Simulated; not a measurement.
# V_O-Pb_Li in Li2O (Fm-3m), charge +1, part 2 of 2

One charge state (+1) of a complex in Li2O (Fm-3m), run in a cell of 81 host atoms with 1 site emptied and Pb put on another atom's site.

Plane-wave PAW DFT, PBEsol; relaxation and single points of a defect supercell at fixed charge in a uniform background.

So far: The structure; Relaxation, PBEsol.

**2. Relaxation, PBEsol (continued)**

Level of this step: plane-wave PAW DFT, PBEsol; relaxation of all atoms of a defect supercell at fixed charge in a uniform background; PAW set soft_1.

Step by step:

| step | energy less that of the first step (eV) | largest force component (eV/Å) |
| --- | --- | --- |
| 1 | 0.0000 | 3.9735 |
| 2 | -3.7650 | 2.7642 |
| 3 | -4.9546 | 0.9641 |
| 4 | -5.5478 | 0.3545 |
| 5 | -5.7979 | 0.3885 |
| 6 | -5.7327 | 0.6982 |
| 7 | -5.8415 | 0.0371 |
| 8 | -5.8440 | 0.0324 |
| 9 | -5.8435 | 0.0527 |
| 10 | -5.8447 | 0.0077 |

Relaxation steps 6, 9 were tried and not accepted.

The atoms that moved most (Å, from the sites as typed, ahead of the random displacement, the mean shift of all atoms taken out):

| atom | dx | dy | dz | length |
| --- | --- | --- | --- | --- |
| Pb31 | 0.468 | 0.247 | 0.473 | 0.709 |
| Li68 | -0.304 | -0.323 | 0.473 | 0.649 |
| Li44 | 0.468 | -0.318 | -0.299 | 0.640 |
| Li62 | -0.246 | 0.282 | -0.245 | 0.447 |
| O63 | -0.149 | 0.120 | -0.150 | 0.243 |
| O69 | -0.128 | -0.050 | 0.140 | 0.196 |
| O45 | 0.138 | -0.049 | -0.129 | 0.195 |
| Li64 | 0.038 | 0.019 | 0.181 | 0.186 |

The largest force component ends at 0.0077 eV/Å, within the tolerance of 0.02 eV/Å. The energy fell by 5.84 eV, counted from the randomly displaced start.

Neighbours of the ideal centre at the end:

| atom | distance (Å) |
| --- | --- |
| Pb31 | 0.357 |
| Li62 | 2.307 |
| Li44 | 2.513 |
| Li68 | 2.527 |
| Li34 | 2.605 |
| Li58 | 2.610 |
| Li40 | 2.646 |
| O45 | 2.649 |
| O69 | 2.655 |

**3. Levels and charges at this geometry**

Defect states can disperse in a cell of this size, so the energy is taken again at a 2×2×2 shifted mesh, on the relaxed structure. This run also reports how far each state near the gap is spread, and the spin density at the nuclei.

The sampling is now a 2×2×2 shifted mesh.

File qp1_M2.point/input.yaml:

```yaml
crystal:
  checkpoint: "../qp1_M2.relax.run"
  host: checkpoint
total_charge: 1
basis:
  ecutwfc: 420
  xc_grid: 2
hamiltonian:
  xc: pbesol
  pseudopotentials: { kind: paw, paw: { folder: soft_1 }, xc_functional: pbe }
kpoints:
  mp_grid: { grid: [2, 2, 2], shift: [0.5, 0.5, 0.5] }
magnetization:
  spin_polarized: true
  initial_magnetization: 2
  spin_locking: { lock_magnetization: hard }
scf:
  occupations: { method: fermi_dirac, width: 0.01 }
  max_iter: 60
output:
  forces: true
  eigenvalues: true
  charged_corrections:
    epsilon: 2.94
    static_epsilon: 7.44
    defect_position: [0.625, 0.291667, 0.625]
  eigenstates: { localisation: true }
  populations: true
  efg: {}
checkpoint:
  read: "../qp1_M2.relax.run"
  write: "../qp1_M2.point.run"
  compress: false
  write_wavefunctions: false
  write_every: 100000
```

Command:

```sh
dft run input.yaml --threads 4 --pin off --max-ram 7536MiB --backend cpu --events-out ev --progress --plain --runs-dir out
```

Numbers of over 12 decimals in the logs are rounded to 6 here.

Log:

```text
[...]
crystal.checkpoint: the structure is that of <dir>, a `relax` run, at its step 10: its result, under pbesol at a charge of 1 e; 80 atoms read, 0 with a starting moment; crystal.structure_sha256 for this input is
Pb: output.efg is read without spin–orbit coupling, which moves field gradients at and beside such atoms by some per cent and up to a factor of two; PAW files take it under magnetization.noncollinear and magnetization.spin_orbit
[...]
Crystal: 80 atoms, lattice volume = 647.690 Å³
Basis set: ecut = 420 eV, 12627 PW (Γ), exchange–correlation on 144×144×144 points (8 copies of the dense FFT grid, shifted against one another)
Bands: 245, of which v1, the nominal top of the filled ones, is band 164 counted from 1 (163 counted from 0)
Symmetry: 1 space group operations
[...]
k-points: 4 of 8 (time reversal used)
[...]
Stability of the state it starts from, as read at its close in the collinear treatment: not read negative (Ritz values of 1 − χ₀K, real part plus size of imaginary part, from 1.1 to 1.2, by its mixing steps under no symmetry); [...]
Starting moments: Σ|m| = 2 μB on 80 of 80 sites; this step starts from the density that it was given
[...]
iter 1 solved again at ethr=1.57e-6 eV; its pass at ethr=3.10e-3 eV (dr2=5.13e-3 eV) is discarded
[...]
SCF iter   9: F=-37177.503194 eV  HF=-37177.503194 eV  |F-HF|=1.96e-9  |Δ(HF+E_count)|=   2.10e-9  Δρ=3.31e-7 (↑3.28e-7 ↓3.31e-7)  dr2=2.37e-9  dr2_m=2.45e-11  M=2.000 μB ∫|m|=2.048 μB  ethr=1.00e-12  ⟨swp⟩=2.0  Hψ=3288  notcnv=0
SCF 1 converged in 9 iterations: F = -37177.503194 eV  dr2 = 2.37e-9
[...]
SCF converged after 9 iterations
[...]
Magnetization: 2.0000 μB (165.0000 up, 163.0000 down)
Absolute magnetization: 2.0542 μB (∫|ρ↑−ρ↓|, with the PAW one-centre terms)
[...]
Per-site moments (μB) at R_I (Å): [(0.000139249, 0.805851), (0.000109171, 0.794613), (0.00107312, 0.787431), [... 77 left out ...]
Free energy (F): -37177.503194 eV
[...]
Internal energy: -37177.503194 eV  (E = F + TS)
E sigma→0 (E₀):  -37177.503194 eV
Fermi energy:    6.509052 (↑ 6.509052, ↓ 5.106068) eV
[...]
--- Forces (eV/Å), atoms counted from 1 ---
  atom   1  Li     0.00615761    -0.02765736     0.00694279
  atom   2  Li    -0.01451343    -0.00281753    -0.01515117
  [... 28 atoms left out ...]
  atom  31  Pb    -0.01739494     0.01622627    -0.02154742
  [... 2 atoms left out ...]
  atom  34  Li    -0.00823905    -0.01288312     0.01519462
  [... 5 atoms left out ...]
  atom  40  Li     0.00167431     0.01714232     0.00189261
  [... 3 atoms left out ...]
  atom  44  Li    -0.00614841     0.00174646    -0.00606172
  atom  45  O      0.00802571    -0.01893025     0.00457270
  [... 12 atoms left out ...]
  atom  58  Li     0.01538061    -0.01274005    -0.00699630
  [... 3 atoms left out ...]
  atom  62  Li    -0.00120860     0.00690299    -0.00238445
  atom  63  O      0.01422901     0.00585472     0.01333017
  [... 4 atoms left out ...]
  atom  68  Li    -0.00351468     0.00377144    -0.01020581
  atom  69  O      0.00029903    -0.02072332     0.00819401
  [... 11 atoms left out ...]
  max |Σ_I F_I| component: 1.40e-5 eV/Å
--- PAW observables at the nuclei: V_zz in 10²¹ V/m², potentials from the cell's mean, atoms counted from 1 ---
  [... 60 lines on atoms farther from the defect left out ...]
  atom  31  Pb V_zz =   +89.307108   η = 0.4343   by run symmetry: allowed
            electrostatic potential = -17486.761892 V   contact ρ = 20222598.302024 e/Å³   contact ρ_s (e/Å³): all electrons +47.502621, valence +48.340641
  [... 4 lines on atoms farther from the defect left out ...]
  atom  34  Li V_zz =    +0.279707   η = 0.1804   by run symmetry: allowed
[...]
atom  40  Li V_zz =    +0.247772   η = 0.0049   by run symmetry: allowed
[...]
atom  44  Li V_zz =    +0.460590   η = 0.6828   by run symmetry: allowed
[...]
atom  45  O  V_zz =    +3.031154   η = 0.2135   by run symmetry: allowed
[...]
atom  58  Li V_zz =    +0.278355   η = 0.1832   by run symmetry: allowed
[...]
atom  62  Li V_zz =    +0.319340   η = 0.3731   by run symmetry: allowed
[...]
atom  63  O  V_zz =    -0.294186   η = 0.1049   by run symmetry: allowed
[...]
atom  68  Li V_zz =    +0.463186   η = 0.6802   by run symmetry: allowed
[...]
atom  69  O  V_zz =    +3.070053   η = 0.2135   by run symmetry: allowed
[...]
--- Charged-cell corrections in eV (Makov–Payne, q = +1.000 e, ε = 2.940 of the electrons, 7.440 with the ions) ---
[...]
E_corr1          = +0.817507  (monopole, q²α_M/2εL)
  F Makov-Payne    = n/a  (the rows are of the electrons' constant alone; dft place-levels tells what screens the charge)
[...]
--- Band table (eV; the first three rows and the last of 8) ---
[...]
[... further k-points left out ...]
--- Löwdin populations: 80 sites ---
  site symbol       q [e]    m [muB]
     0     Li      2.2801     0.0002
     1     Li      2.2791     0.0004
  [... 28 atoms left out ...]
    30     Pb     14.2253     1.0735
  [... 2 atoms left out ...]
    33     Li      2.2969     0.0355
  [... 5 atoms left out ...]
    39     Li      2.3043     0.0443
  [... 3 atoms left out ...]
    43     Li      2.2710     0.0046
    44      O      7.1307     0.1069
  [... 12 atoms left out ...]
    57     Li      2.2971     0.0358
  [... 3 atoms left out ...]
    61     Li      2.2889     0.0228
    62      O      7.2035     0.1443
  [... 4 atoms left out ...]
    67     Li      2.2707     0.0043
    68      O      7.1295     0.1069
  [... 11 atoms left out ...]
  spilling = 0.012872 (of n_electrons = 328.000000)
```

Run time: 2 min. Hardware: 4 threads of Arm Neoverse V2, shared host; peak memory 3.5 GiB.

Reading the cycles: dr2 is the Hartree energy of the density residual (eV), the measure of convergence; HF is the Harris–Foulkes estimate of the energy, which meets the free energy F at convergence.

Under PBEsol at a 2×2×2 shifted mesh the largest force component on this structure is 0.03 eV/Å.

From eigenstates.tsv, first k-point; energies on the run's zero. The participation number counts the atoms that a state is spread over, of 80; bands count from 0.

| spin | band | energy (eV) | occupation | participation | largest share on | share |
| --- | --- | --- | --- | --- | --- | --- |
| down | 157 | 3.047 | 1.00 | 26.4 | O12 | 0.07 |
| down | 158 | 3.109 | 1.00 | 28.5 | O33 | 0.09 |
| down | 159 | 3.110 | 1.00 | 30.2 | O33 | 0.06 |
| down | 160 | 3.192 | 1.00 | 17.2 | O63 | 0.18 |
| down | 161 | 3.293 | 1.00 | 26.8 | O63 | 0.07 |
| down | 162 | 3.296 | 1.00 | 25.3 | O63 | 0.08 |
| down | 163 | 6.956 | 0.00 | 11.1 | Pb31 | 0.24 |
| down | 164 | 7.078 | 0.00 | 8.8 | Pb31 | 0.29 |
| down | 165 | 7.245 | 0.00 | 9.2 | Pb31 | 0.28 |
| down | 166 | 8.985 | 0.00 | 70.0 | Li71 | 0.03 |
| down | 167 | 9.067 | 0.00 | 71.2 | Li68 | 0.03 |
| up | 159 | 3.088 | 1.00 | 30.4 | O33 | 0.06 |
| up | 160 | 3.127 | 1.00 | 24.5 | O33 | 0.08 |
| up | 161 | 3.265 | 1.00 | 28.4 | O42 | 0.05 |
| up | 162 | 3.273 | 1.00 | 27.1 | O36 | 0.07 |
| up | 163 | 6.158 | 1.00 | 10.9 | Pb31 | 0.22 |
| up | 164 | 6.278 | 1.00 | 8.4 | Pb31 | 0.30 |
| up | 165 | 6.868 | 0.00 | 9.3 | Pb31 | 0.27 |
| up | 166 | 8.866 | 0.00 | 61.4 | Li71 | 0.04 |
| up | 167 | 8.972 | 0.00 | 66.8 | Li62 | 0.04 |
| up | 168 | 8.987 | 0.00 | 70.5 | Li68 | 0.03 |
| up | 169 | 9.262 | 0.00 | 60.4 | Li71 | 0.05 |

Under PBEsol at the first k-point of a 2×2×2 shifted mesh, the highest filled state is spin up, spread over 8 of 80 atoms, and the lowest empty one, 0.59 eV above it, is spin up, spread over 9 of 80 atoms.

Löwdin populations of the atoms near the centre, and their excess over far atoms of the same element, which can also hold differences between inequivalent host sites (the log counts sites from 0):

| atom | distance from the centre (Å) | electrons | excess |
| --- | --- | --- | --- |
| Pb31 | 0.36 | 14.225 | - |
| Li62 | 2.31 | 2.289 | 0.009 |
| Li44 | 2.51 | 2.271 | -0.009 |
| Li68 | 2.53 | 2.271 | -0.009 |
| Li34 | 2.61 | 2.297 | 0.017 |
| Li58 | 2.61 | 2.297 | 0.017 |
| Li40 | 2.65 | 2.304 | 0.025 |
| O45 | 2.65 | 7.131 | -0.140 |

The largest moments in the atoms' spheres: Pb31 0.19, O63 0.12, O45 0.09, O69 0.09, O54 0.02, O77 0.02 μB.

Isotropic hyperfine couplings from the contact spin densities (Fermi contact term with core polarisation, no dipolar part), the largest:

| atom | isotope | distance from the centre (Å) | contact spin density (e/Å³) | A (MHz) |
| --- | --- | --- | --- | --- |
| Pb31 | 207Pb | 0.36 | 47.5 | 3337.9 |
| O63 | 17O | 2.73 | 1.17 | -52.8 |
| O45 | 17O | 2.65 | 1.00 | -45.1 |
| O69 | 17O | 2.65 | 1.00 | -45.1 |
| Li40 | 7Li | 2.65 | 0.137 | 17.6 |
| Li71 | 7Li | 3.08 | 0.114 | 14.7 |
| Li62 | 7Li | 2.31 | 0.0994 | 12.8 |
| Li58 | 7Li | 2.61 | 0.0873 | 11.2 |
| Li34 | 7Li | 2.61 | 0.0859 | 11.1 |
| O54 | 17O | 3.48 | 0.224 | -10.1 |

**4. Summary of results**

```json
{
 "charge": "+1",
 "total moment": "2.00 μB, locked in the input",
 "energy over the lowest state of this charge, uncorrected": "0.30 eV",
 "energy gained in the first finished relaxation of this state as set up": "5.84 eV, from the randomly displaced start",
 "largest displacement from the ideal sites": "0.71 Å",
 "atoms nearest to the centre": "Pb 0.36, Li 2.31, Li 2.51, Li 2.53, Li 2.61, Li 2.61, Li 2.65, O 2.65, O 2.65 Å",
 "highest filled state at the first k-point": "spin up, spread over 8 of 80 atoms",
 "lowest empty state at the first k-point": "0.59 eV above it, spin up, spread over 9 of 80 atoms",
 "largest contact hyperfine coupling": "3338 MHz (207Pb, Pb31)"
}
```

**Reading.** At charge +1 the cell relaxes by 5.84 eV from its start (a figure that depends in part on that start) in its first finished relaxation; after the last one (PBEsol) atoms stand up to 0.71 Å from the ideal sites; at the first k-point the highest filled state is spread over 8 of 80 atoms and the lowest empty one lies 0.59 eV above it. Another run of this charge, with another spin or start, lies 0.30 eV lower under PBEsol at a 2×2×2 shifted mesh, so this is not the ground state. The energy fell by 5.845 eV from the randomly displaced start; against the sites as typed, Pb31 ends farthest off, by 0.71 Å, once the mean shift is taken out. What this leaves open: PBEsol makes the gap too small and tends to spread out bound carriers; spin–orbit coupling, which can matter with heavy atoms, is left out.

[Logs are printed without paths, hosts, clocks, repeated set-up lines and the standing remarks that a program may print on its own settings, such as how far it seeks lower states.]

[Hosts, paths, dates, database ids (printed as entryN), source tags and the programs' standing remarks are cut or masked in the printed files.]

[A defect's name tells the site on which it was built; relaxed atoms can leave that site.]

[For some hosts the program warned that the k-mesh of the response run may be too coarse for force constants and the static dielectric constant; such warnings are not shown here.]
